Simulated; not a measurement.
Computed results, one entry a study.

Effective band structure of YPb3. The structure is cubic, space group Pm-3m (No. 221). The conventional cell has a = 4.814 Å, b = 4.814 Å, c = 4.814 Å, α = 90.00°, β = 90.00°, γ = 90.00°. Nearest to Pb lie 8 Pb at 3.40 Å and 4 Y at 3.40 Å. Y has 12 Pb at 3.40 Å nearest. Farther neighbours are not listed. The calculation used DFT, LDA, plane-wave PAW, default files, scalar-relativistic, with cutoff 420 eV, 8×8×8 k-mesh, Fermi-Dirac occupations, smearing width 0.05 eV, photon energies (21.2, 40.8, 100, 1486.7, 9251.7) eV, gaussian fwhm 0.35 eV, lorentzian fwhm at zero 0.1 eV, lorentzian slope 0.03 eV per eV, sample temperature 77 K, light unpolarised, analyser angle 54.7 deg from the beam (unpolarised) or the polarisation (linear), emission gaussian fwhm 0.8 eV, DOS k mesh 10×10×10, DOS method tetrahedron, spectral half width 0.05 eV, supercell matrix ([-1, 1, 1], [1, -1, 1], [1, 1, -1]), primitive lattice ([0.0, 2.407, 2.407], [2.407, 0.0, 2.407], [2.407, 2.407, 0.0]) Å, paw. The least gap of the main run, on its meshes and path is under 0.05 eV or none and the weight of the stored levels near the edges (6 eV each way at most) held by levels of under half a state is 66 %, in 6.9 levels a point. The strongest listed peak within 13 eV of the zero, at 1486.7 eV is 8.6 eV binding, mostly Pb 6s. The strongest listed peak within 13 eV of the zero, at 21.2 eV is 1.8 eV binding, mostly Y 4d and the Y 4d centre of the filled part is -2.98 eV (2.2 states an atom). It took 1 run, 16 s in all on 4 threads of Arm Neoverse N1, shared host (the runs of this entry). In YPb3, 12 % of the unfolded weight of the stored levels near the edges (6 eV each way at most) lies in levels of weight 0.8 or more, which follow one band of the small cell, and 66 % in levels under 0.5; close or degenerate levels can share a band's weight without a visible splitting, and the cell has no clear gap on its mesh. At 21.2 eV the valence spectrum has its highest listed peaks within 10.8 eV at 0.2 eV (Y 4d), 1.1 eV (Y 4d), 1.8 eV (Y 4d) and 8.5 eV (mixed, Y 4d leading). At 1486.7 eV the valence spectrum has its highest listed peaks within 13 eV at 0.2 eV (mixed, Pb 6p leading), 1.1 eV (mixed, Pb 6p leading), 1.8 eV (mixed, Pb 6p leading), 2.3 eV (Pb 6p) and 8.6 eV (Pb 6s), and the deeper Pb 5d line at 16.9 eV is higher still (without the spin–orbit splitting that a measurement shows). Spin–orbit coupling is left out, which matters for the heavy atoms here.

```xyz
4
Lattice="4.8140 0.0000 0.0000 0.0000 4.8140 0.0000 0.0000 0.0000 4.8140" Properties=species:S:1:pos:R:3 pbc="T T T"
Pb    2.4070    2.4070    0.0000
Pb    2.4070    0.0000    2.4070
Pb    0.0000    2.4070    2.4070
Y     0.0000    0.0000    0.0000
```

[Logs are printed without paths, hosts, clocks, repeated set-up lines and the standing remarks that a program may print on its own settings, such as how far it seeks lower states.]

[Hosts, paths, dates, database ids (printed as entryN), source tags and the programs' standing remarks are cut or masked in the printed files.]

[Maps of the electrostatic potential energy from the program leave out the sawtooth potential of an applied field or a dipole correction, so their vacuum need not be flat; work functions include it.]
